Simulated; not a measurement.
# V_Si in ThSiO4 (I4_1/amd), charge −1, part 2 of 2

Wanted: the geometry of V_Si at charge −1 in ThSiO4 (I4_1/amd), and the states that it brings. We take a cell of 48 host atoms with 1 Si taken out.

Plane-wave PAW DFT, PBEsol; relaxation and single points of a defect supercell at fixed charge in a uniform background.

So far: The starting structure; Geometry, PBEsol.

## 3. Single point

Level of this step: plane-wave PAW DFT, PBEsol; single point of a charged defect supercell on the structure relaxed with PBEsol.

This run also reports how far each state near the gap is spread, and the spin density at the nuclei.

qm1_M1.point/input.yaml reads:

```yaml
crystal:
  checkpoint: "../qm1_M1.relax.run"
  host: checkpoint
total_charge: -1
basis:
  ecutwfc: 420
  xc_grid: 2
hamiltonian:
  xc: pbesol
kpoints:
  mp_grid: { grid: [1, 1, 1] }
magnetization:
  spin_polarized: true
  initial_magnetization: 1
  spin_locking: { lock_magnetization: hard }
scf:
  occupations: { method: fermi_dirac, width: 0.01 }
  max_iter: 80
output:
  forces: true
  eigenvalues: true
  charged_corrections:
    epsilon: [3.7, 3.7, 3.93]
    static_epsilon: [13.47, 13.47, 11.97]
    defect_position: [0.5, 0.5, 0.5]
  eigenstates: { localisation: true }
  populations: true
  efg: {}
checkpoint:
  read: "../qm1_M1.relax.run"
  write: "../qm1_M1.point.run"
  compress: false
  write_wavefunctions: false
  write_every: 100000
```

Run with:

```sh
> dft run input.yaml --threads 4 --pin off --max-ram 7536MiB --backend cpu --events-out ev --progress --plain --runs-dir out
```

Numbers of over 12 decimals in the logs are rounded to 6 here.

The log of the run:

```text
[...]
crystal.checkpoint: the structure is that of <dir>, a `relax` run, at its step 9: its result, under pbesol at a charge of -1 e; 47 atoms read, 0 with a starting moment; crystal.structure_sha256 for this input is
Th: projections on atomic orbitals take those of the free atom [Xe 4f14 5d10] 5f0 6s2 6p6 6d2 7s2, of charge +0.00 (hamiltonian.pseudopotentials.projection_atoms); [...]
Th: output.efg is read without spin–orbit coupling, which moves field gradients at and beside such atoms by some per cent and up to a factor of two; PAW files take it under magnetization.noncollinear and magnetization.spin_orbit
[...]
Crystal: 47 atoms, lattice volume = 640.664 Å³
Basis set: ecut = 420 eV, 12505 PW (Γ), exchange–correlation on 128×128×144 points (8 copies of the dense FFT grid, shifted against one another)
Bands: 206, of which v1, the nominal top of the filled ones, is band 159 counted from 1 (158 counted from 0)
Symmetry: 1 space group operations
[...]
k-points: 1
[...]
Stability of the state it starts from, as read at its close in the collinear treatment: not read negative (Ritz values of 1 − χ₀K, real part plus size of imaginary part, from 0.34 to 0.41, by its mixing steps under no symmetry); [...]
Starting moments: Σ|m| = 1 μB on 47 of 47 sites; this step starts from the density that it was given
[...]
iter 1 solved again at ethr=3.60e-8 eV; its pass at ethr=3.10e-3 eV (dr2=1.14e-4 eV) is discarded
[...]
SCF iter  13: F=-126805.680104 eV  HF=-126805.680104 eV  |F-HF|=1.01e-8  |Δ(HF+E_count)|=   3.64e-9  Δρ=8.63e-7 (↑5.69e-7 ↓8.63e-7)  dr2=1.22e-8  dr2_m=1.25e-9  M=1.000 μB ∫|m|=2.621 μB  ethr=1.80e-11  ⟨swp⟩=1.5  Hψ=982  notcnv=0
SCF 1 converged in 13 iterations: F = -126805.680104 eV  dr2 = 1.22e-8
[...]
SCF converged after 13 iterations
[...]
Magnetization: 1.0000 μB (159.0000 up, 158.0000 down)
Absolute magnetization: 2.6405 μB (∫|ρ↑−ρ↓|, with the PAW one-centre terms)
[...]
Per-site moments (μB) at R_I (Å): [(-0.000316687, 0.967901), (0.020251, 0.934764), (-0.000313883, 0.968121), [... 44 left out ...]
Free energy (F): -126805.680104 eV
[...]
Internal energy: -126805.678749 eV  (E = F + TS)
E sigma→0 (E₀):  -126805.679427 eV
Entropy (-TS):   -0.001354 eV (-0.029 meV/atom)
Fermi energy:    7.390329 (↑ 7.539787, ↓ 7.390227) eV
[...]
--- Forces (eV/Å), atoms counted from 1 ---
  atom   1  Th     0.00435680     0.00225362     0.00152003
  atom   2  Th    -0.00323242     0.00187178     0.01697757
  [... 1 atom left out ...]
  atom   4  Th    -0.00031949    -0.00085084     0.00140621
  [... 12 atoms left out ...]
  atom  17  O      0.00301577     0.00096458     0.01311270
  [... 5 atoms left out ...]
  atom  23  O      0.00187241     0.00844085     0.00100864
  [... 2 atoms left out ...]
  atom  26  O      0.00032323    -0.00080052     0.01068224
  [... 3 atoms left out ...]
  atom  30  O      0.01131621     0.00090034    -0.00111378
  [... 2 atoms left out ...]
  atom  33  O     -0.00773684    -0.01165112    -0.00675889
  [... 3 atoms left out ...]
  atom  37  O     -0.00523802     0.00158790    -0.00023462
  [... 2 atoms left out ...]
  atom  40  O      0.00788910     0.00249564     0.01282403
  [... 5 atoms left out ...]
  atom  46  O     -0.00447110     0.00041102    -0.01035251
  [... 1 atom left out ...]
  max |Σ_I F_I| component: 8.23e-5 eV/Å
--- PAW observables at the nuclei: V_zz in 10²¹ V/m², potentials from the cell's mean, atoms counted from 1 ---
  [... 2 lines on atoms farther from the defect left out ...]
  atom   2  Th V_zz =   +10.744272   η = 0.8081   by run symmetry: allowed
            electrostatic potential = -20414.808006 V   contact ρ = 31035292.627755 e/Å³   contact ρ_s (e/Å³): all electrons +5.226289, valence +4.820652
  [... 2 lines on atoms farther from the defect left out ...]
  atom   4  Th V_zz =   -22.450022   η = 0.2732   by run symmetry: allowed
[...]
atom  17  O  V_zz =    +9.386962   η = 0.0407   by run symmetry: allowed
[...]
atom  23  O  V_zz =    +4.232282   η = 0.4537   by run symmetry: allowed
[...]
atom  26  O  V_zz =    +4.221562   η = 0.4577   by run symmetry: allowed
[...]
atom  30  O  V_zz =    +9.676271   η = 0.0018   by run symmetry: allowed
[...]
atom  33  O  V_zz =    -8.360678   η = 0.4895   by run symmetry: allowed
[...]
atom  37  O  V_zz =    +4.089917   η = 0.7029   by run symmetry: allowed
[...]
atom  40  O  V_zz =    +4.147959   η = 0.7914   by run symmetry: allowed
[...]
atom  46  O  V_zz =    -8.294256   η = 0.5314   by run symmetry: allowed
[...]
F Makov-Payne    = n/a  (the rows are of the electrons' constant alone; dft place-levels tells what screens the charge)
[...]
--- Band table (eV) ---
[...]
--- Löwdin populations: 47 sites ---
  site symbol       q [e]    m [muB]
     0     Th     10.8277    -0.0016
     1     Th     10.9018    -0.0053
  [... 1 atom left out ...]
     3     Th     10.8775     0.0171
  [... 12 atoms left out ...]
    16      O      6.3625    -0.1410
  [... 5 atoms left out ...]
    22      O      6.6241     0.0368
  [... 2 atoms left out ...]
    25      O      6.6242     0.0371
  [... 3 atoms left out ...]
    29      O      6.3496    -0.3229
  [... 2 atoms left out ...]
    32      O      6.3126     0.6015
  [... 3 atoms left out ...]
    36      O      6.6305    -0.0318
  [... 2 atoms left out ...]
    39      O      6.6193    -0.0209
  [... 5 atoms left out ...]
    45      O      6.3130     0.5979
  [... 1 atom left out ...]
  spilling = 0.006915 (of n_electrons = 317.000000)
```

Elapsed: 18 s, on 4 threads of Arm Neoverse V2, shared host; peak memory 1.2 GiB; 64 s of CPU time.

From eigenstates.tsv, first k-point; energies on the run's zero. The participation number counts the atoms that a state is spread over, of 47; bands count from 0.

| spin | band | energy (eV) | occupation | participation | largest share on | share |
| --- | --- | --- | --- | --- | --- | --- |
| down | 152 | 6.960 | 1.00 | 17.5 | O33 | 0.10 |
| down | 153 | 7.030 | 1.00 | 16.1 | O17 | 0.10 |
| down | 154 | 7.058 | 1.00 | 8.7 | O46 | 0.20 |
| down | 155 | 7.193 | 1.00 | 19.1 | O46 | 0.12 |
| down | 156 | 7.260 | 1.00 | 8.3 | O17 | 0.28 |
| down | 157 | 7.347 | 0.99 | 12.9 | O30 | 0.15 |
| down | 158 | 7.434 | 0.01 | 7.5 | O33 | 0.24 |
| down | 159 | 7.706 | 0.00 | 4.9 | O46 | 0.31 |
| down | 160 | 12.359 | 0.00 | 14.5 | Th3 | 0.15 |
| down | 161 | 12.542 | 0.00 | 6.7 | Th3 | 0.27 |
| down | 162 | 12.612 | 0.00 | 9.1 | Th3 | 0.19 |
| up | 153 | 6.957 | 1.00 | 9.5 | O17 | 0.28 |
| up | 154 | 6.987 | 1.00 | 22.2 | O44 | 0.07 |
| up | 155 | 7.018 | 1.00 | 8.4 | O30 | 0.30 |
| up | 156 | 7.163 | 1.00 | 16.0 | O17 | 0.16 |
| up | 157 | 7.170 | 1.00 | 16.1 | O30 | 0.15 |
| up | 158 | 7.308 | 1.00 | 6.6 | O30 | 0.29 |
| up | 159 | 7.772 | 0.00 | 5.3 | O30 | 0.33 |
| up | 160 | 12.356 | 0.00 | 14.5 | Th3 | 0.15 |
| up | 161 | 12.542 | 0.00 | 6.8 | Th3 | 0.27 |
| up | 162 | 12.604 | 0.00 | 9.1 | Th3 | 0.18 |
| up | 163 | 12.619 | 0.00 | 6.2 | Th1 | 0.29 |

Under PBEsol at the zone centre alone, the highest filled state is spin down, spread over 13 of 47 atoms, and the lowest empty one, 0.09 eV above it, is spin down, spread over 8 of 47 atoms.

Löwdin populations of the atoms near the centre, and their excess over far atoms of the same element, which can also hold differences between inequivalent host sites (the log counts sites from 0):

| atom | distance from the centre (Å) | electrons | excess |
| --- | --- | --- | --- |
| O46 | 1.83 | 6.313 | -0.328 |
| O33 | 1.83 | 6.313 | -0.329 |
| O17 | 1.83 | 6.363 | -0.279 |
| O30 | 1.85 | 6.350 | -0.292 |
| Th4 | 3.07 | 10.877 | 0.025 |
| Th2 | 3.10 | 10.902 | 0.049 |
| O23 | 3.50 | 6.624 | -0.017 |
| O37 | 3.51 | 6.631 | -0.011 |

The largest moments in the atoms' spheres: O33 0.56, O46 0.56, O30 -0.30, O17 -0.14, O35 0.05, O44 0.04 μB.

## 4. A twin run

The first relaxation is repeated from another random start, with a change in its input.

qm1_M1.try1/input.yaml reads:

```yaml
crystal:
  lattice:
    - [0.0, 7.12975487, 6.30160584]
    - [7.12975487, 0.0, 6.30160584]
    - [7.12975487, 7.12975487, 0.0]
  atoms:
    - { symbol: Th, position: [0.0, 0.0, 0.5] }
    - { symbol: Th, position: [0.25, 0.25, 0.75] }
[... 1 atom line left out ...]
    - { symbol: Th, position: [0.75, 0.75, 0.25] }
[... 12 atom lines left out ...]
    - { symbol: O, position: [0.49484005, 0.67207044, 0.50515995] }
[... 5 atom lines left out ...]
    - { symbol: O, position: [0.86984005, 0.54707044, 0.45292956] }
[... 2 atom lines left out ...]
    - { symbol: O, position: [0.54707044, 0.86984005, 0.13015995] }
    - { symbol: O, position: [0.79707044, 0.11984005, 0.38015995] }
[... 2 atom lines left out ...]
    - { symbol: O, position: [0.67207044, 0.49484005, 0.32792956] }
[... 2 atom lines left out ...]
    - { symbol: O, position: [0.32792956, 0.50515995, 0.49484005] }
[... 3 atom lines left out ...]
    - { symbol: O, position: [0.45292956, 0.13015995, 0.54707044] }
[... 2 atom lines left out ...]
    - { symbol: O, position: [0.13015995, 0.45292956, 0.86984005] }
[... 2 atom lines left out ...]
    - { symbol: O, position: [0.88015995, 0.20292956, 0.61984005] }
[... 2 atom lines left out ...]
    - { symbol: O, position: [0.50515995, 0.32792956, 0.67207044] }
    - { symbol: O, position: [0.75515995, 0.57792956, 0.92207044] }
  host:
    repeats: [1, 1, 1]
    atoms:
      - { symbol: Th, position: [0.0, 0.0, 0.5] }
      - { symbol: Th, position: [0.25, 0.25, 0.75] }
      # ... 46 more atoms of the perfect host
total_charge: -1
basis:
  ecutwfc: 420
  xc_grid: 2
hamiltonian:
  xc: pbesol
kpoints:
  mp_grid: { grid: [1, 1, 1] }
magnetization:
  spin_polarized: true
  initial_magnetization: 3
  spin_locking: { lock_magnetization: hard }
scf:
  occupations: { method: fixed }
  max_iter: 80
output:
  forces: true
  charged_corrections:
    epsilon: [3.7, 3.7, 3.93]
    static_epsilon: [13.47, 13.47, 11.97]
    defect_position: [0.5, 0.5, 0.5]
relax:
  f_tol: 0.02
  max_steps: 40
  random_displacement: { amplitude: 0.05, seed: 553 }
```

The log of the run:

```text
[...]
Crystal: 47 atoms, lattice volume = 640.664 Å³
Basis set: ecut = 420 eV, 12505 PW (Γ), exchange–correlation on 128×128×144 points (8 copies of the dense FFT grid, shifted against one another)
Bands: 207, of which v1, the nominal top of the filled ones, is band 159 counted from 1 (158 counted from 0)
Symmetry: 1 space group operations
k-points: 1
[...]
Starting moments: Σ|m| = 3 μB on 47 of 47 sites
[...]
SCF iter   1: F=—  HF=-126816.268938 eV  |F-HF|=—  |Δ(HF+E_count)|=         —  Δρ=4.57e-2 (↑3.15e-2 ↓4.57e-2)  dr2=5.62e1  dr2_m=1.25e0  M=3.000 μB ∫|m|=3.127 μB  β_m=0.30  ethr=3.10e-3  ⟨swp⟩=4.0  Hψ=1350  notcnv=0  defer=69
[...]
SCF iter  16: F=-126803.965056 eV  HF=-126803.965057 eV  |F-HF|=1.30e-6  |Δ(HF+E_count)|=   9.28e-7  Δρ=1.39e-5 (↑4.65e-6 ↓1.39e-5)  dr2=2.09e-6  dr2_m=2.45e-7  M=3.000 μB ∫|m|=3.237 μB  ethr=3.15e-9  ⟨swp⟩=4.0  Hψ=985  notcnv=0
SCF 1 converged in 16 iterations: F = -126803.965056 eV  dr2 = 2.09e-6
[...]
relax step   1: F+E_penalty+E_count = -126803.96505570 eV  Δ(F+E_penalty+E_count) = +0.000e0 eV  max|allowed force component| = 3.808e0 eV/Å  Δτ_max = 0.0000 Å  (16 SCF iters, dr2 threshold 1.00e-5 eV, accepted)
[...]
relax step   2: F+E_penalty+E_count = -126805.13843571 eV  Δ(F+E_penalty+E_count) = -1.173e0 eV  max|allowed force component| = 2.602e0 eV/Å  Δτ_max = 0.1948 Å  (13 SCF iters, dr2 threshold 1.00e-4 eV, accepted)
[...]
relax step   5: F+E_penalty+E_count = -126805.78564376 eV  Δ(F+E_penalty+E_count) = -2.364e-3 eV  max|allowed force component| = 6.708e-2 eV/Å  Δτ_max = 0.0159 Å  (10 SCF iters, dr2 threshold 7.64e-7 eV, accepted)
[...]
relax step   7: F+E_penalty+E_count = -126805.78689904 eV  Δ(F+E_penalty+E_count) = -4.812e-8 eV  max|allowed force component| = 1.578e-2 eV/Å  Δτ_max = 0.0000 Å  (5 SCF iters, accepted)
NSCF: frozen V_eff on 1 k-points
[...]
SCF converged after 5 iterations
Magnetization: 3.0000 μB (160.0000 up, 157.0000 down)
Absolute magnetization: 3.2266 μB (∫|ρ↑−ρ↓|, with the PAW one-centre terms)
[...]
Per-site moments (μB) at R_I (Å): [(-0.000179581, 0.970378), (0.00634877, 0.944759), (-0.000178943, 0.970346), [... 44 left out ...]
Free energy (F): -126805.786899 eV
[...]
Internal energy: -126805.786899 eV  (E = F + TS)
E sigma→0 (E₀):  -126805.786899 eV
Fermi energy:    7.396436 (↑ 7.195183, ↓ 7.396436) eV
[...]
--- Forces (eV/Å), atoms counted from 1 ---
  atom   1  Th     0.00147984    -0.00032499    -0.00055053
  atom   2  Th    -0.00038500     0.00113637     0.00136890
  [... 1 atom left out ...]
  atom   4  Th    -0.00187945    -0.00030707    -0.00185431
  [... 12 atoms left out ...]
  atom  17  O     -0.00673221     0.00025815     0.00677503
  [... 5 atoms left out ...]
  atom  23  O      0.00058715    -0.00634343     0.00044332
  [... 2 atoms left out ...]
  atom  26  O      0.00118221     0.00758950    -0.00089388
  [... 3 atoms left out ...]
  atom  30  O      0.00483043     0.00016402     0.00877726
  [... 2 atoms left out ...]
  atom  33  O      0.00006881     0.00962625    -0.00768404
  [... 3 atoms left out ...]
  atom  37  O      0.00620174    -0.00055580    -0.00004984
  [... 2 atoms left out ...]
  atom  40  O     -0.00579265    -0.00137199    -0.00156698
  [... 5 atoms left out ...]
  atom  46  O     -0.00003602    -0.00979575    -0.00800469
  [... 1 atom left out ...]
  max |Σ_I F_I| component: 1.68e-5 eV/Å
[...]
--- Band table (eV) ---
[...]
--- Relaxed structure (7 steps of the walk, 7 accepted, 0 SCFs on fresh bases) ---
  F+E_penalty+E_count = -126805.78689904 eV   max|allowed force component| = 1.578e-2 eV/Å
  atoms:
    - { symbol: Th, position: [-0.000279, 2.5934361745872975e-5, 0.500062] }
    - { symbol: Th, position: [0.254733, 0.255150, 0.744996] }
    [... 1 atom left out ...]
    - { symbol: Th, position: [0.744655, 0.745077, 0.255086] }
[...]
- { symbol: O, position: [0.503453, 0.690623, 0.496249] }
[...]
- { symbol: O, position: [0.871564, 0.546888, 0.453165] }
[...]
- { symbol: O, position: [0.546594, 0.871891, 0.128151] }
[...]
- { symbol: O, position: [0.690130, 0.503883, 0.309593] }
    [... 2 atoms left out ...]
    - { symbol: O, position: [0.309155, 0.496375, 0.503729] }
    [... 3 atoms left out ...]
    - { symbol: O, position: [0.452833, 0.128209, 0.546962] }
    [... 2 atoms left out ...]
    - { symbol: O, position: [0.127901, 0.453171, 0.871931] }
    [... 5 atoms left out ...]
    - { symbol: O, position: [0.496030, 0.309527, 0.690554] }
    [... 1 atom left out ...]
```

Wall time 46 s (4 threads); peak memory 1 GiB; 3 min of CPU time.

The change under test: higher spin. Keys that steer the run, such as step limits, occupations and the start, can differ too, as the input shows.

The steps of the relaxation:

| step | energy less that of the first step (eV) | largest force component (eV/Å) |
| --- | --- | --- |
| 1 | 0.0000 | 3.8079 |
| 2 | -1.1734 | 2.6016 |
| 3 | -1.7287 | 0.3363 |
| 4 | -1.8182 | 0.1105 |
| 5 | -1.8206 | 0.0671 |
| 6 | -1.8218 | 0.0158 |
| 7 | -1.8218 | 0.0158 |

The atoms that moved most (Å, from the sites as typed, ahead of the random displacement, the mean shift of all atoms taken out):

| atom | dx | dy | dz | length |
| --- | --- | --- | --- | --- |
| O17 | 0.068 | 0.000 | 0.173 | 0.186 |
| O33 | 0.000 | -0.069 | -0.172 | 0.185 |
| O46 | 0.000 | 0.068 | -0.172 | 0.185 |
| O30 | -0.067 | 0.000 | 0.172 | 0.185 |
| Th2 | 0.000 | 0.000 | 0.064 | 0.064 |
| Th4 | 0.000 | 0.000 | -0.063 | 0.063 |
| Th7 | 0.000 | -0.049 | -0.026 | 0.055 |
| Th5 | 0.000 | 0.048 | -0.026 | 0.055 |

With the change (higher spin) the relaxation ends 0.107 eV below the first, so the first run had not found the lowest structure or spin state.

From the caveats of place-levels on the PBEsol run of this state at the zone centre alone, each cut to its opening words:

- charge −1 (1 μB): it parts from the run at its places by a charge that spreads by about 2.7 Å along one vector (1.4 Å or more is wide), by its potential at epsilon [3.7, 3.7, [...]
- charge −1 (1 μB): its only k-point is the zone centre, where a defect's energies can be off by tenths of an eV or more
- charge −1 (1 μB): its alignment with the host at atomic sites is doubtful: the cell is too small to show whether the defect's potential has decayed: take a larger one
- charge −1 (1 μB): flagged: stability check not made

The relaxation ends 39 meV an atom lower than the displaced start, with a largest force component of 0.016 eV/Å.

## 5. Outcome

```json
{
  "charge": "−1",
  "total moment": "1.00 μB, locked in the input",
  "energy over the lowest state of this charge, uncorrected": "0.11 eV",
  "energy gained in the first finished relaxation of this state as set up": "2.07 eV, from the randomly displaced start",
  "largest displacement from the ideal sites": "0.22 Å",
  "atoms nearest to the centre": "O 1.83, O 1.83, O 1.83, O 1.85, Th 3.07, Th 3.10 Å",
  "correction by place-levels, image charge and alignment (PBEsol)": "0.59 eV",
  "highest filled state at the first k-point": "spin down, spread over 13 of 47 atoms",
  "lowest empty state at the first k-point": "0.09 eV above it, spin down, spread over 8 of 47 atoms",
  "largest moment in an atom's sphere": "0.56 μB on O33; 1 other comes within a tenth of that"
}
```

In words: With three holes on this vacancy, spin 3/2 (3 μB) is the likely ground state, so this state at a lower moment may be an excited one. place-levels (PBEsol) holds charge −1 at 3 μB (lowest) and 1 μB (0.14 eV over the lowest), and puts (0/−1) at 0.16 eV and (−1/−2) at 0.60 eV above the valence top, with a gap of 4.98 eV. At charge −1 the cell relaxes by 2.07 eV from its start (a figure that depends in part on that start) in its first finished relaxation; after the last one (PBEsol) atoms stand up to 0.22 Å from the ideal sites; at the first k-point the highest filled state is spread over 13 of 47 atoms and the lowest empty one lies 0.09 eV above it. Another run of this charge, with another spin or start, lies 0.11 eV lower under PBEsol at the zone centre alone, a margin that sampling or further relaxation can turn. The energy fell by 2.073 eV from the randomly displaced start; against the sites as typed, O30 ends farthest off, by 0.22 Å, once the mean shift is taken out. With the change (higher spin) the relaxation ends 0.107 eV below the first, so the first run had not found the lowest structure or spin state. Keep in mind: sampling at the zone centre alone can move energies of charged and open-shell states by tenths of an eV or more in cells of this size; PBEsol makes the gap too small and tends to spread out bound carriers; spin–orbit coupling, which can matter with heavy atoms, is left out.

[Logs are printed without paths, hosts, clocks, repeated set-up lines and the standing remarks that a program may print on its own settings, such as how far it seeks lower states.]

[Hosts, paths, dates, database ids (printed as entryN), source tags and the programs' standing remarks are cut or masked in the printed files.]

[A defect's name tells the site on which it was built; relaxed atoms can leave that site.]

[For some hosts the program warned that the k-mesh of the response run may be too coarse for force constants and the static dielectric constant; such warnings are not shown here.]
